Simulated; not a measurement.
# Magnetic state of MnPt from several starts, part 2 of 2

Aim: find out whether MnPt carries moments, and which collinear order costs least.

Plane-wave spin-polarised DFT; first run at PBE; each input names its own settings.

So far, largest site moment (μB): step 2 (run 1 (ferro +)) 3.67; step 3 (run 2 (antiferro q=(0,1/2,1/2) +−)) 3.63; step 4 (order 3, typed as antiferro q=(0,1/2,0) +−) 3.66; step 5 (start 4: antiferro q=(1/2,1/2,1/2) +−) 3.62.

In doubt: couplings from runs with rigid moments are approximate, which bears on exchange couplings and what follows from them.

## 6. Order 5, typed as antiferro q=(0,0,1/2) +−

Level of this step: PBE; plane-wave spin-polarised DFT, collinear, default PAW files, self-consistent single point.

The cell is doubled to 4 atoms to hold this order.

This run holds the same structure in another cell (a 5.660 → 2.830 Å, b 4.002 → 2.830 Å, c 4.626 → 7.320 Å, α 64.4 → 90.0°, β 52.3 → 90.0°, γ 45.0 → 90.0°).

Input file input.yaml:

```yaml
crystal:
  lattice:
    - [2.83, 0.0, 0.0]
    - [0.0, 2.83, 0.0]
    - [0.0, 0.0, 7.32]
  atoms:
    - { symbol: Mn, position: [0.0, 0.0, 0.0], spin: 3.5 }
    - { symbol: Mn, position: [0.0, 0.0, 0.5], spin: -3.5 }
    - { symbol: Pt, position: [0.5, 0.5, 0.25] }
    - { symbol: Pt, position: [0.5, 0.5, 0.75] }
magnetization:
  spin_polarized: true
kpoints:
  mp_grid: { grid: [14, 14, 5] }
hamiltonian:
  xc: pbe
scf:
  occupations: { method: fermi_dirac, width: 0.15 }
  lower_state_search: "off"
checkpoint:
  write: ground.run
  compress: false
  write_wavefunctions: false
  write_every: 100000
```

The run is started by

```
dft run input.yaml --threads 2 --pin off --max-ram 5120MiB --backend cpu --events-out ev --progress --plain --runs-dir out
```

Numbers of over 12 decimals in the logs are rounded to 6 here.

Output:

```text
[...]
Crystal: 4 atoms, lattice volume = 58.625 Å³
Basis set: ecut = 420 eV, 1133 PW (Γ)
Bands: 45, of which v1, the nominal top of the filled ones, is band 33 counted from 1 (32 counted from 0)
Symmetry: 16 space group operations
[...]
k-points: 108 of 980
[...]
Starting moments: Σ|m| = 7 μB on 2 of 4 sites
[...]
Absolute magnetization: 8.0134 μB (∫|ρ↑−ρ↓|, with the PAW one-centre terms)
[...]
Per-site moments (μB) at R_I (Å): [(3.692729, 1.118579), (-3.692729, 1.118579), (6.882806499178214e-16, 1.118579), (-6.562644467349096e-16, 1.118579)]
Free energy (F): -32845.154967 eV
[...]
Internal energy: -32844.948828 eV  (E = F + TS)
E sigma→0 (E₀):  -32845.051898 eV
Entropy (-TS):   -0.206139 eV (-51.535 meV/atom)
Fermi energy:    19.504621 eV
[...]
[key lines of the parts left out:]
SCF converged after 11 iterations
Magnetization: 0.0000 μB (33.0000 up, 33.0000 down)
```

It took 11 s on 2 threads of Arm Neoverse V1, shared host; peak memory 0.57 GiB; 21 s of CPU time.

The run ends antiferromagnetic, with moments up to 3.69 μB, 31.4 meV an atom below the first run in free energy.

## 7. Order 6, typed as antiferro q=(1/2,1/2,0) +−

This order needs a doubled cell of 4 atoms.

This run holds the same structure in another cell (a 2.830 → 5.660 Å, b 2.830 → 4.002 Å, c 7.320 → 3.660 Å, γ 90.0 → 45.0°).

input.yaml, the sections that differ from step 6:

```yaml
crystal:
  lattice:
    - [5.66, 0.0, 0.0]
    - [2.83, 2.83, 0.0]
    - [0.0, 0.0, 3.66]
  atoms:
    - { symbol: Mn, position: [0.0, 0.0, 0.0], spin: 3.5 }
    - { symbol: Mn, position: [0.5, 0.0, 0.0], spin: -3.5 }
    - { symbol: Pt, position: [0.0, 0.5, 0.5] }
    - { symbol: Pt, position: [0.5, 0.5, 0.5] }
kpoints:
  mp_grid: { grid: [7, 14, 10] }
# magnetization, hamiltonian, scf, checkpoint: as in step 6
```

Output:

```text
[...]
Crystal: 4 atoms, lattice volume = 58.625 Å³
Basis set: ecut = 420 eV, 1117 PW (Γ)
Bands: 45, of which v1, the nominal top of the filled ones, is band 33 counted from 1 (32 counted from 0)
Symmetry: 16 space group operations
[...]
k-points: 120 of 980
[...]
Starting moments: Σ|m| = 7 μB on 2 of 4 sites
[...]
Absolute magnetization: 7.8227 μB (∫|ρ↑−ρ↓|, with the PAW one-centre terms)
[...]
Per-site moments (μB) at R_I (Å): [(3.682715, 1.118579), (-3.682715, 1.118579), (8.057583221363539e-16, 1.118579), (-8.057583221363539e-16, 1.118579)]
Free energy (F): -32845.652683 eV
[...]
Internal energy: -32845.565929 eV  (E = F + TS)
E sigma→0 (E₀):  -32845.609306 eV
Entropy (-TS):   -0.086754 eV (-21.688 meV/atom)
Fermi energy:    19.765862 eV
[...]
[key lines of the parts left out:]
SCF converged after 11 iterations
Magnetization: 0.0000 μB (33.0000 up, 33.0000 down)
```

It took 13 s on 2 threads; peak memory 0.6 GiB; 25 s of CPU time.

The run ends antiferromagnetic, with moments up to 3.68 μB, 156 meV an atom below the first run in free energy.

## 8. The states side by side

Lowest of the starts tried; no proof of the ground state. Ranking, by row:

```tsv
typed order	final state	order kept	energy over the lowest (meV an atom)	energy (meV a magnetic atom)	largest moment (μB)	net moment (μB a cell)	atoms
antiferro q=(1/2,1/2,0) +-	antiferromagnetic	yes	0	0	3.683	0	4
antiferro q=(1/2,1/2,1/2) +-	antiferromagnetic	yes	31.32	62.65	3.617	0	4
antiferro q=(0,1/2,0) +-	antiferromagnetic	yes	52.52	105	3.662	0	4
antiferro q=(0,0,1/2) +-	antiferromagnetic	yes	124.4	248.9	3.693	0	4
antiferro q=(0,1/2,1/2) +-	antiferromagnetic	yes	130.9	261.7	3.635	0	4
ferro +	ferromagnetic	yes	155.8	311.6	3.67	4.092	2
```

## 9. Do the couplings give these energies?

Couplings from a run on the lowest state (rigid moments), the nearest shells, then any above a tenth of the largest J:

```tsv
pair	distance (Å)	mean J (meV)	range within the shell (meV)
Mn–Mn	2.83	-24.2	0
Mn–Mn	3.66	12.6	0
Mn–Mn	4.00	2.54	0
Mn–Mn	4.63	-3.74	0
Mn–Mn	5.42	-6.63	0
Mn–Mn	5.66	3.13	0
Mn–Mn	6.33	0.0278	0
Mn–Mn	6.74	0.613	0
```

With E = −Σ J e·e over ordered pairs, summed pair by pair out to 11.21 Å, the orders cost (meV a magnetic atom):

```tsv
typed order	self-consistent	from the couplings
antiferro q=(1/2,1/2,0) +-	0.0	0.0
antiferro q=(1/2,1/2,1/2) +-	62.6	34.1
antiferro q=(0,1/2,0) +-	105.0	53.7
antiferro q=(0,0,1/2) +-	248.9	156.9
antiferro q=(0,1/2,1/2) +-	261.7	217.6
ferro +	311.6	268.0
```

## 10. What came out

```json
{"lowest state found": "antiferromagnetic (typed antiferro q=(1/2,1/2,0) +−)", "largest site moment in that state": "3.68 μB", "net moment a cell in that state": "0 μB", "next state": "antiferromagnetic, 62.6 meV a magnetic atom higher"}
```

**Reading.** Of the runs that finished, the antiferromagnetic state from the start «antiferro q=(1/2,1/2,0) +−» lies lowest, with moments up to 3.68 μB, 63 meV a magnetic atom below the next, another antiferromagnetic state. The moments on Mn change by no more than 3 % between the orders, so they keep their size. The couplings rank the orders as the self-consistent runs do; the largest miss is 92.0 meV, on an order at 249 meV. These are free energies at a smearing of 0.15 eV; extrapolated to zero width the step to the next state is 80.2 meV a magnetic atom.

Caveats: The k meshes of the cells are not all equivalent, which blurs small differences. Only free energies at a smearing of 0.15 eV are compared; with states at the Fermi level the differences shift at zero width. Only 6 distinct end states were reached, which is no proof of the ground state: further patterns and wavevectors are not in the ranking. The cell is a database entry; whether it is the phase that this substance takes at low temperature was not checked, so the results belong to this structure alone. The program's own search for lower states was off in the run that this rests on.

[Logs and program files are shortened in this print: banners, set-up blocks, solver, clock and traceback lines can be left out without a mark of their own.]

[Logs are printed without paths, hosts, clocks, repeated set-up lines and the standing remarks that a program may print on its own settings, such as how far it seeks lower states.]

[Hosts, paths, dates, database ids (printed as entryN), source tags and the programs' standing remarks are cut or masked in the printed files.]

[Where a cell is said to come from a database of computed structures, the database is the Materials Project.]
